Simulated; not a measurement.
**Charge state 0 of P_Si in SiC (P6_3mc)**

How does the lattice of SiC (P6_3mc) respond to P_Si at charge 0, and which states lie at the filling edge? The model is a cell of 108 host atoms with 1 Si taken out and 1 P put in.

Program: an electronic-structure code. Level of theory: plane-wave PAW DFT, r2SCAN; relaxation and single points of a defect supercell. Results are calculated unless marked as measured.

### Step 1. Set-up

The cell holds 108 atoms: 53 Si, 54 C and 1 P. Its edges and angles: a = 9.236 Å, b = 9.236 Å, c = 15.108 Å, α = 90.0°, β = 90.0°, γ = 120.0°. It derives from SiC (space group P6_3mc). Nearest the centre at fractional (0.667, 0.667, 0.500): P101 at 0.00 Å, C71 at 1.89 Å, C107 at 1.89 Å, C59 at 1.89 Å, C104 at 1.89 Å, Si77 at 3.08 Å, Si53 at 3.08 Å, Si5 at 3.08 Å.

Screening for the image-charge correction: ε∞ = (7.09, 7.09, 7.35), ε0 = (10.43, 10.43, 10.95), computed on the host (DFPT, PBEsol, on the r2SCAN cell), and a cell off the functional's own equilibrium shifts the ionic part.

The cell's shortest repeat is 9.2 Å.

The total moment is held at 1 μB.

### Step 2. Relaxation, r2SCAN

Each atom starts 0.05 Å or so off its site in a random direction: a symmetric start keeps its symmetry, and would miss off-centre moves and Jahn–Teller distortions. Forces are taken at one point at (¼, ¼, ¼). The electron count is odd, so at least one spin is unpaired; this run locks the moment at 1 μB.

File q0_M1.relax/input.yaml:

```yaml
crystal:
  lattice:
    - [3.07866498, 0.0, 0.0]
    - [-1.53933249, 2.66620208, 0.0]
    - [0.0, 0.0, 15.1078644]
  atoms:
    - { symbol: Si, position: [0.33333333, 0.66666667, 0.8329854] }
    - { symbol: Si, position: [0.66666667, 0.33333333, 0.3329854] }
    - { symbol: Si, position: [0.66666667, 0.33333333, 0.66650102] }
    - { symbol: Si, position: [0.33333333, 0.66666667, 0.16650102] }
    - { symbol: Si, position: [0.0, 0.0, 0.49972248] }
    - { symbol: Si, position: [0.0, 0.0, 0.99972248] }
    - { symbol: C, position: [0.0, 0.0, 0.87436694] }
    - { symbol: C, position: [0.0, 0.0, 0.37436694] }
    - { symbol: C, position: [0.33333333, 0.66666667, 0.70799668] }
    - { symbol: C, position: [0.66666667, 0.33333333, 0.20799668] }
    - { symbol: C, position: [0.66666667, 0.33333333, 0.54152848] }
    - { symbol: C, position: [0.33333333, 0.66666667, 0.04152848] }
  supercell: [3, 3, 1]
  defects: [{ substitution: { at: 100, symbol: P } }]
basis:
  ecutwfc: 500
  xc_grid: 2
hamiltonian:
  xc: r2scan
  pseudopotentials: { kind: paw, paw: { folder: soft_1 } }
kpoints:
  mp_grid: { grid: [1, 1, 1], shift: [0.25, 0.25, 0.25] }
magnetization:
  spin_polarized: true
  initial_magnetization: 1
  spin_locking: { lock_magnetization: hard }
scf:
  occupations: { method: fixed }
  max_iter: 60
output:
  forces: true
  charged_corrections:
    epsilon: [7.09, 7.09, 7.35]
    static_epsilon: [10.43, 10.43, 10.95]
relax:
  f_tol: 0.02
  max_steps: 80
  random_displacement: { amplitude: 0.05, seed: 7288 }
checkpoint:
  write: "../q0_M1.relax.run"
  compress: false
  write_wavefunctions: true
  write_every: 100000
```

On the command line:

```
> dft run input.yaml --threads 4 --pin off --max-ram 15073MiB --backend cpu --events-out ev --progress --plain --runs-dir out
```

Numbers of over 12 decimals in the logs are rounded to 6 here.

Output:

```text
[... repeated set-up lines and file paths are left out, and long positions are rounded to six places ...]
Warning: This run holds its total moment fixed (magnetization.spin_locking.lock_magnetization: hard) and mixes its density by anderson or broyden (scf.mixing.algorithm, typed or taken by auto). [...]
Engine: dft, aarch64-unknown-linux-gnu
Pseudopotentials: kind: paw
Pseudopotential: Si, paw, valence charge 4, recommended cutoff 500 eV (meta_gga), soft_1/Si.paw
Pseudopotential: C, paw, valence charge 4, recommended cutoff 500 eV (meta_gga), soft_1/C.paw
Pseudopotential: P, paw, valence charge 5, recommended cutoff 500 eV (meta_gga), soft_1/P.paw
Functional definition: r2SCAN
  parameter k0 = 0.174
  parameter k1 = 0.065
  parameter a1 = 4.9479
  exchange = r2scan_x(k0 = k0, k1 = k1, a1 = a1)
  correlation = r2scan_c
Crystal: 108 atoms, lattice volume = 1116.095 Å³
Basis set: ecut = 500 eV, 28399 PW (Γ), exchange–correlation on 144×144×240 points (8 copies of the dense FFT grid, shifted against one another)
Bands: 325, of which v1, the nominal top of the filled ones, is band 217 counted from 1 (216 counted from 0)
Symmetry: 1 space group operations
k-points: 1
Non-local potential: Si, projectors of the file, l = 0: 2, l = 1: 2, l = 2: 1
Non-local potential: C, projectors of the file, l = 0: 2, l = 1: 2, l = 2: 1
Non-local potential: P, projectors of the file, l = 0: 2, l = 1: 2, l = 2: 1
PAW form: soft (Blöchl's): semilocal exchange-correlation on the pseudo side does not see the compensation charge
PAW frozen core: Si, regenerated for the run's functional (the file was generated under x = pbe(κ = 0.804, μ = 0.219515), c = pbe(β = 0.066725))
PAW frozen core: C, regenerated for the run's functional (the file was generated under x = pbe(κ = 0.804, μ = 0.219515), c = pbe(β = 0.066725))
PAW frozen core: P, regenerated for the run's functional (the file was generated under x = pbe(κ = 0.804, μ = 0.219515), c = pbe(β = 0.066725))
PAW one-centre angular grid: Si, 302 points (default); XC on 160 Gauss nodes
PAW one-centre angular grid: C, 302 points (default); XC on 219 of its mesh's 2255 points in the sphere
PAW one-centre angular grid: P, 302 points (default); XC on 160 Gauss nodes
Initial density: superposition of atomic densities (chi_scale 0.1, normalization cell)
Starting moments: Σ|m| = 1 μB on 108 of 108 sites
Initial wavefunctions: pseudopotential atomic-orbital guess
Functional: x = r2scan, c = r2scan; τ floored in thin density (d = 2e-4 eV/Å³)
SCF iter   1: F=—  HF=-48323.108166 eV  |F-HF|=—  |Δ(HF+E_count)|=         —  Δρ=7.21e-2 (↑7.16e-2 ↓7.21e-2)  dr2=2.87e2  dr2_τ=7.44e0  dr2_m=4.53e-3  M=1.000 μB ∫|m|=1.001 μB  β_m=1.20  ethr=3.10e-3  ⟨swp⟩=5.0  Hψ=2224  notcnv=0  defer=208
preconditioner: auto → Resta (q_TF=auto, 2.330 Å⁻¹)  ε∞=3.8  [insulator: Δε(μ)=0.036 eV  Ē_g=13.754 eV  n_scr=244 (ndim 8)  ℏωp=23.1 eV  f_vac=0.000  ε∞_Penn≈3.8]
spin=Collinear: Resta preconditioning applied to the charge; magnetization (m = ρ↑ − ρ↓) channel mixes plain (no charge-response kernel on spin).
SCF iter   2: F=—  HF=-48266.388520 eV  |F-HF|=—  |Δ(HF+E_count)|=    5.67e1  Δρ=4.17e-2 (↑4.17e-2 ↓4.17e-2)  dr2=9.32e1  dr2_τ=3.90e-1  dr2_m=8.54e-4  M=1.000 μB ∫|m|=1.099 μB  β_m=1.20  ethr=3.10e-3  ⟨swp⟩=3.0  Hψ=1110  notcnv=0  defer=212  κ⁻¹=1.0e0(r=1)
SCF iter   3: F=—  HF=-48248.996741 eV  |F-HF|=—  |Δ(HF+E_count)|=    1.74e1  Δρ=1.58e-2 (↑1.58e-2 ↓1.57e-2)  dr2=7.68e0  dr2_τ=3.54e-2  dr2_m=4.13e-4  M=1.000 μB ∫|m|=1.184 μB  β_m=1.20  ethr=3.10e-3  ⟨swp⟩=3.0  Hψ=1109  notcnv=0  defer=210  κ⁻¹=6.1e-2(r=2)
SCF iter   4: F=—  HF=-48249.737640 eV  |F-HF|=—  |Δ(HF+E_count)|=   7.41e-1  Δρ=1.04e-2 (↑1.04e-2 ↓1.04e-2)  dr2=2.77e0  dr2_τ=1.50e-2  dr2_m=4.65e-5  M=1.000 μB ∫|m|=1.175 μB  β_m=1.20  ethr=1.77e-3  ⟨swp⟩=2.0  Hψ=918  notcnv=0  defer=213  κ⁻¹=3.4e-3(r=3)
SCF iter   5: F=—  HF=-48250.201389 eV  |F-HF|=—  |Δ(HF+E_count)|=   4.64e-1  Δρ=1.19e-3 (↑1.17e-3 ↓1.19e-3)  dr2=5.15e-2  dr2_τ=8.60e-4  dr2_m=2.48e-4  M=1.000 μB ∫|m|=1.156 μB  β_m=1.20  ethr=6.39e-4  ⟨swp⟩=3.0  Hψ=880  notcnv=0  defer=212  κ⁻¹=6.6e-5(r=4)
SCF iter   6: F=—  HF=-48250.202021 eV  |F-HF|=—  |Δ(HF+E_count)|=   6.32e-4  Δρ=6.71e-4 (↑6.71e-4 ↓6.67e-4)  dr2=1.54e-2  dr2_τ=1.06e-4  dr2_m=4.32e-5  M=1.000 μB ∫|m|=1.155 μB  β_m=1.20  ethr=1.19e-5  ⟨swp⟩=3.0  Hψ=883  notcnv=0  defer=213  κ⁻¹=4.4e-5(r=5)
SCF iter   7: F=—  HF=-48250.204818 eV  |F-HF|=—  |Δ(HF+E_count)|=   2.80e-3  Δρ=3.61e-4 (↑3.59e-4 ↓3.61e-4)  dr2=3.35e-3  dr2_τ=2.21e-5  dr2_m=1.81e-5  M=1.000 μB ∫|m|=1.155 μB  β_m=1.20  ethr=3.56e-6  ⟨swp⟩=3.0  Hψ=736  notcnv=0  defer=213  κ⁻¹=7.4e-6(r=6)
SCF iter   8: F=—  HF=-48250.205346 eV  |F-HF|=—  |Δ(HF+E_count)|=   5.29e-4  Δρ=1.81e-4 (↑1.81e-4 ↓1.78e-4)  dr2=9.28e-4  dr2_τ=5.01e-6  dr2_m=1.36e-5  M=1.000 μB ∫|m|=1.155 μB  β_m=1.20  ethr=7.73e-7  ⟨swp⟩=2.0  Hψ=1085  notcnv=0  defer=213  κ⁻¹=3.6e-6(r=7)
SCF iter   9: F=—  HF=-48250.205808 eV  |F-HF|=—  |Δ(HF+E_count)|=   4.62e-4  Δρ=3.81e-5 (↑3.81e-5 ↓3.77e-5)  dr2=6.40e-5  dr2_τ=6.68e-7  dr2_m=9.47e-7  M=1.000 μB ∫|m|=1.155 μB  β_m=1.20  ethr=2.14e-7  ⟨swp⟩=2.0  Hψ=875  notcnv=0  defer=213  κ⁻¹=3.6e-7(r=8)
SCF iter  10: F=—  HF=-48250.205810 eV  |F-HF|=—  |Δ(HF+E_count)|=   1.78e-6  Δρ=1.94e-5 (↑1.89e-5 ↓1.94e-5)  dr2=1.17e-5  dr2_τ=7.82e-8  dr2_m=5.24e-8  M=1.000 μB ∫|m|=1.155 μB  β_m=1.20  ethr=2.31e-9  ⟨swp⟩=5.0  Hψ=1959  notcnv=0  κ⁻¹=1.2e-7(r=8)
SCF iter  11: F=-48250.205803 eV  HF=-48250.205804 eV  |F-HF|=1.12e-6  |Δ(HF+E_count)|=   5.88e-6  Δρ=1.04e-5 (↑1.04e-5 ↓1.01e-5)  dr2=2.95e-6  dr2_τ=2.40e-8  dr2_m=3.35e-8  M=1.000 μB ∫|m|=1.155 μB  ethr=2.31e-9  ⟨swp⟩=3.5  Hψ=1525  notcnv=0
SCF 1 converged in 11 iterations: F = -48250.205803 eV  dr2 = 2.95e-6
  greatest PAW one-centre occupation: 0.746 electrons in one spin orbital (limit 2), on the P atom at site 100 (counted from 0), in its partial waves of l = 0
relax step   1: F+E_penalty+E_count = -48250.20580275 eV  Δ(F+E_penalty+E_count) = +0.000e0 eV  max|allowed force component| = 2.666e0 eV/Å  Δτ_max = 0.0000 Å  (11 SCF iters, dr2 threshold 1.00e-5 eV, accepted)
[... the SCF cycles and remarks between the steps are left out from here to the last step ...]
relax step   2: F+E_penalty+E_count = -48252.97763098 eV  Δ(F+E_penalty+E_count) = -2.772e0 eV  max|allowed force component| = 1.401e0 eV/Å  Δτ_max = 0.0646 Å  (7 SCF iters, dr2 threshold 1.00e-4 eV, accepted)
relax step   3: F+E_penalty+E_count = -48253.99707620 eV  Δ(F+E_penalty+E_count) = -1.019e0 eV  max|allowed force component| = 1.861e-1 eV/Å  Δτ_max = 0.0533 Å  (7 SCF iters, dr2 threshold 1.00e-4 eV, accepted)
[...]
relax step   8: F+E_penalty+E_count = -48254.01617358 eV  Δ(F+E_penalty+E_count) = -6.732e-4 eV  max|allowed force component| = 2.069e-2 eV/Å  Δτ_max = 0.0025 Å  (5 SCF iters, dr2 threshold 1.43e-6 eV, accepted)
SCF iter   1: F=—  HF=-48254.016646 eV  |F-HF|=—  |Δ(HF+E_count)|=         —  Δρ=6.06e-5 (↑6.06e-5 ↓5.15e-5)  dr2=1.28e-4  dr2_τ=2.20e-5  dr2_m=5.16e-6  M=1.000 μB ∫|m|=1.140 μB  β_m=1.20  ethr=3.52e-7  ⟨swp⟩=4.5  Hψ=1236  notcnv=0  defer=213
SCF iter   2: F=—  HF=-48254.016694 eV  |F-HF|=—  |Δ(HF+E_count)|=   4.82e-5  Δρ=4.50e-5 (↑4.50e-5 ↓3.88e-5)  dr2=7.76e-5  dr2_τ=1.10e-7  dr2_m=1.01e-6  M=1.000 μB ∫|m|=1.141 μB  β_m=1.20  ethr=2.96e-8  ⟨swp⟩=2.0  Hψ=1096  notcnv=0  defer=210  κ⁻¹=1.0e0(r=1)
SCF iter   3: F=—  HF=-48254.016238 eV  |F-HF|=—  |Δ(HF+E_count)|=   4.56e-4  Δρ=2.72e-5 (↑2.72e-5 ↓2.64e-5)  dr2=3.64e-5  dr2_τ=5.11e-8  dr2_m=1.80e-8  M=1.000 μB ∫|m|=1.141 μB  β_m=1.20  ethr=1.79e-8  ⟨swp⟩=2.5  Hψ=875  notcnv=0  defer=208  κ⁻¹=1.8e-1(r=2)
SCF iter   4: F=—  HF=-48254.016235 eV  |F-HF|=—  |Δ(HF+E_count)|=   2.24e-6  Δρ=1.23e-5 (↑8.18e-6 ↓1.23e-5)  dr2=5.67e-6  dr2_τ=1.79e-8  dr2_m=9.73e-8  M=1.000 μB ∫|m|=1.141 μB  β_m=1.20  ethr=8.40e-9  ⟨swp⟩=2.0  Hψ=865  notcnv=0  defer=208  κ⁻¹=3.8e-2(r=3)
SCF iter   5: F=—  HF=-48254.016237 eV  |F-HF|=—  |Δ(HF+E_count)|=   1.77e-6  Δρ=3.50e-6 (↑3.44e-6 ↓3.50e-6)  dr2=4.96e-7  dr2_τ=1.91e-9  dr2_m=3.83e-9  M=1.000 μB ∫|m|=1.141 μB  β_m=1.20  ethr=1.31e-9  ⟨swp⟩=2.0  Hψ=875  notcnv=0  defer=208  κ⁻¹=2.1e-3(r=4)
SCF iter   6: F=—  HF=-48254.016237 eV  |F-HF|=—  |Δ(HF+E_count)|=   1.17e-7  Δρ=1.65e-6 (↑1.62e-6 ↓1.65e-6)  dr2=8.12e-8  dr2_τ=3.98e-10  dr2_m=2.90e-9  M=1.000 μB ∫|m|=1.141 μB  β_m=1.20  ethr=2.31e-11  ⟨swp⟩=2.5  Hψ=1859  notcnv=0  κ⁻¹=7.0e-4(r=5)
SCF iter   7: F=—  HF=-48254.016237 eV  |F-HF|=—  |Δ(HF+E_count)|=   2.56e-8  Δρ=8.80e-7 (↑8.80e-7 ↓8.28e-7)  dr2=2.43e-8  dr2_τ=1.36e-10  dr2_m=1.11e-9  M=1.000 μB ∫|m|=1.141 μB  β_m=1.20  ethr=1.88e-11  ⟨swp⟩=3.0  Hψ=1470  notcnv=0  κ⁻¹=2.0e-4(r=6)
SCF iter   8: F=-48254.016237 eV  HF=-48254.016237 eV  |F-HF|=3.93e-10  |Δ(HF+E_count)|=   1.88e-8  Δρ=3.17e-7 (↑3.07e-7 ↓3.17e-7)  dr2=3.65e-9  dr2_τ=1.75e-11  dr2_m=2.00e-10  M=1.000 μB ∫|m|=1.141 μB  ethr=5.62e-12  ⟨swp⟩=3.5  Hψ=1487  notcnv=0
SCF 9 converged in 8 iterations: F = -48254.016237 eV  dr2 = 3.65e-9
relax step   9: F+E_penalty+E_count = -48254.01623722 eV  Δ(F+E_penalty+E_count) = -6.364e-5 eV  max|allowed force component| = 9.540e-3 eV/Å  Δτ_max = 0.0012 Å  (8 SCF iters, accepted)
NSCF: frozen V_eff on 1 k-points
the band table was solved once a step of the walk had ended and its energy, with any forces and stress, was formed, with the checks that follow a solve (3464 applications of the Hamiltonian). They found nothing against the state; [...]
iter 1 solved again at ethr=1.00e-12 eV; its pass at ethr=3.10e-3 eV (dr2=3.68e-9 eV) is discarded
SCF iter   1: F=—  HF=-48254.016237 eV  |F-HF|=—  |Δ(HF+E_count)|=         —  Δρ=3.18e-7 (↑3.07e-7 ↓3.18e-7)  dr2=3.67e-9  dr2_τ=1.75e-11  dr2_m=2.00e-10  M=1.000 μB ∫|m|=1.141 μB  β_m=1.20  ethr=1.00e-12  ⟨swp⟩=2.5  Hψ=2147  notcnv=0
SCF iter   2: F=-48254.016237 eV  HF=-48254.016237 eV  |F-HF|=4.22e-10  |Δ(HF+E_count)|=  1.02e-10  Δρ=2.38e-7 (↑2.38e-7 ↓2.09e-7)  dr2=2.29e-9  dr2_τ=7.09e-12  dr2_m=2.13e-11  M=1.000 μB ∫|m|=1.141 μB  ethr=1.00e-12  ⟨swp⟩=2.0  Hψ=1090  notcnv=0
SCF 10 converged in 2 iterations: F = -48254.016237 eV  dr2 = 2.29e-9
NSCF: frozen V_eff on 1 k-points
the band table was solved once a step of the walk had ended and its energy, with any forces and stress, was formed, with the checks that follow a solve (2086 applications of the Hamiltonian). They found nothing against the state; [...]
SCF converged after 2 iterations
Stability not checked: this state was not tested for a lower state beside it, because the mixer in use, unlike msr1, does not test its closes by its own steps (another_mixer; see scf.mixing.algorithm and scf.lower_state_search)
Magnetization: 1.0000 μB (217.0000 up, 216.0000 down)
Absolute magnetization: 1.1453 μB (∫|ρ↑−ρ↓|, with the PAW one-centre terms)
Spin contamination: 0.0009 ħ² per cell (⟨S²⟩ above its minimum at these occupations)
Per-site moments (μB) at R_I (Å): [(0.0014114, 0.776376), (0.00130592, 0.775620), (0.0042623, 0.775766), [... 105 left out ...]
Free energy (F): -48254.016237 eV
Harris-Foulkes:  -48254.016237 eV  (|F-HF|=4.22e-10)
Internal energy: -48254.016237 eV  (E = F + TS)
E sigma→0 (E₀):  -48254.016237 eV
Fermi energy:    12.106085 (↑ 12.106085, ↓ 9.127408) eV
--- Per-component energies (eV) ---
  E_band       = 1365.734707
  E_kinetic    = 7233.992466
  E_local      = -5153.987560  (includes V_loc(G=0)·N_el)
  E_nonlocal   = 2385.953977
  E_hartree    = 1744.112411
  E_xc         = -5492.356124
  E_vxc        = -6375.984968  (∫ρ·V_xc dr)
  E_paw        = -33520.920490  (= ΣΔE_a)
  E_vpaw       = -509.600386  (= ΣTr[D̂ρ^β])
  E_aug_tail   = 0.000783  (compensation charges beyond the density's cutoff)
  E_vtau       = 297.135650  (kinetic-family band-sum trace: ∫τ·v_τ [+ j·A + Jᵃ·Aᵃ] dr)
  E_ewald      = -15445.332114
  E_core_change = -5.479586  (= ΣΔE_core)
  E_smearing   = -0.000000  (= −TS)
  E_closure    = 0.000000  (closes the sum)
  Σ components = -48254.016237   (vs F -48254.016237, Δ=0.00e0)
--- Forces (eV/Å), atoms counted from 1 ---
  atom   1  Si    -0.00188337     0.00064449    -0.00062872
  atom   2  Si     0.00129663    -0.00168173    -0.00257301
  [... 2 atoms left out ...]
  atom   5  Si     0.00417923    -0.00368776     0.00526034
  [... 47 atoms left out ...]
  atom  53  Si     0.00437327    -0.00310614     0.00419620
  [... 5 atoms left out ...]
  atom  59  C      0.00003280     0.00012719    -0.00063734
  [... 5 atoms left out ...]
  atom  65  Si     0.00082783    -0.00030185     0.00209223
  [... 5 atoms left out ...]
  atom  71  C     -0.00282470     0.00154011    -0.00290184
  [... 5 atoms left out ...]
  atom  77  Si     0.00082258    -0.00038902     0.00313326
  [... 11 atoms left out ...]
  atom  89  Si    -0.00539439     0.00161882    -0.00553294
  [... 11 atoms left out ...]
  atom 101  P      0.00594271    -0.00347302     0.00420148
  [... 2 atoms left out ...]
  atom 104  C     -0.00221808     0.00000342    -0.00270341
  [... 2 atoms left out ...]
  atom 107  C      0.00069459     0.00101007     0.00074188
  [... 1 atom left out ...]
  max |Σ_I F_I| component: 8.24e-2 eV/Å
--- Band table (eV) ---
  k-point 0 ↑: bands = ["-7.0156", "-6.2918", "-6.0916", "-5.9444", [... 317 left out ...] "18.0626", "18.1104", "18.1380", "18.1760"]
  k-point 0 ↓: bands = ["-6.9799", "-6.2773", "-6.0745", "-5.9277", [... 317 left out ...] "18.0787", "18.1296", "18.1571", "18.1977"]
--- Relaxed structure (9 steps of the walk, 9 accepted, 0 SCFs on fresh bases) ---
  F+E_penalty+E_count = -48254.01623722 eV   max|allowed force component| = 9.540e-3 eV/Å
  atoms:
    - { symbol: Si, position: [0.111503, 0.220923, 0.832851] }
    - { symbol: Si, position: [0.221866, 0.112739, 0.332555] }
    [... 2 atoms left out ...]
    - { symbol: Si, position: [-0.000770, 0.002935, 0.498937] }
    [... 47 atoms left out ...]
    - { symbol: Si, position: [0.330805, 0.334529, 0.498967] }
    [... 5 atoms left out ...]
    - { symbol: C, position: [0.558649, 0.451788, 0.540474] }
    [... 5 atoms left out ...]
    - { symbol: Si, position: [0.331069, 0.665610, 0.499143] }
    [... 5 atoms left out ...]
    - { symbol: C, position: [0.558388, 0.775041, 0.540496] }
    [... 5 atoms left out ...]
    - { symbol: Si, position: [0.668115, 0.002637, 0.499138] }
    [... 11 atoms left out ...]
    - { symbol: Si, position: [0.668216, 0.334127, 0.499512] }
    [... 11 atoms left out ...]
    - { symbol: P, position: [0.665763, 0.668081, 0.499678] }
    [... 2 atoms left out ...]
    - { symbol: C, position: [0.666103, 0.668872, 0.378374] }
    [... 2 atoms left out ...]
    - { symbol: C, position: [0.881689, 0.774763, 0.540377] }
    [... 1 atom left out ...]
```

Run time: 8.9 min. Hardware: 4 threads of Arm Neoverse V2, shared host; peak memory 5.3 GiB.

The steps of the relaxation:

| step | energy less that of the first step (eV) | largest force component (eV/Å) |
| --- | --- | --- |
| 1 | 0.0000 | 2.6659 |
| 2 | -2.7718 | 1.4011 |
| 3 | -3.7913 | 0.1861 |
| 4 | -3.8002 | 0.0600 |
| 5 | -3.8040 | 0.0758 |
| 6 | -3.8069 | 0.0581 |
| 7 | -3.8097 | 0.0493 |
| 8 | -3.8104 | 0.0207 |
| 9 | -3.8104 | 0.0095 |

The atoms that moved most (Å, from the sites as typed, ahead of the random displacement):

```csv
atom,dx,dy,dz,length
C104,-0.014,0.017,0.060,0.064
C59,-0.004,0.058,-0.016,0.060
C107,-0.051,-0.025,-0.018,0.060
C71,0.040,-0.023,-0.016,0.049
Si5,-0.019,0.022,-0.012,0.032
Si62,-0.024,0.021,0.003,0.032
Si53,-0.027,0.008,-0.012,0.031
Si99,0.000,-0.013,0.021,0.024
```

The largest force component ends at 0.0095 eV/Å, within the tolerance of 0.02 eV/Å. The energy fell by 3.81 eV, counted from the randomly displaced start.

Neighbours of P101 at the end:

```csv
atom,distance (Å)
C71,1.822
C104,1.833
C107,1.833
C59,1.837
Si77,3.079
Si63,3.080
Si65,3.080
Si5,3.086
Si50,3.087
Si53,3.087
Si62,3.088
Si98,3.090
Si29,3.095
Si89,3.096
Si99,3.102
Si51,3.106
```

[end of part 1 of 2]

[Logs are printed without paths, hosts, clocks, repeated set-up lines and the standing remarks that a program may print on its own settings, such as how far it seeks lower states.]

[Hosts, paths, dates, database ids (printed as entryN), source tags and the programs' standing remarks are cut or masked in the printed files.]

[A defect's name tells the site on which it was built; relaxed atoms can leave that site.]

[For some hosts the program warned that the k-mesh of the response run may be too coarse for force constants and the static dielectric constant; such warnings are not shown here.]
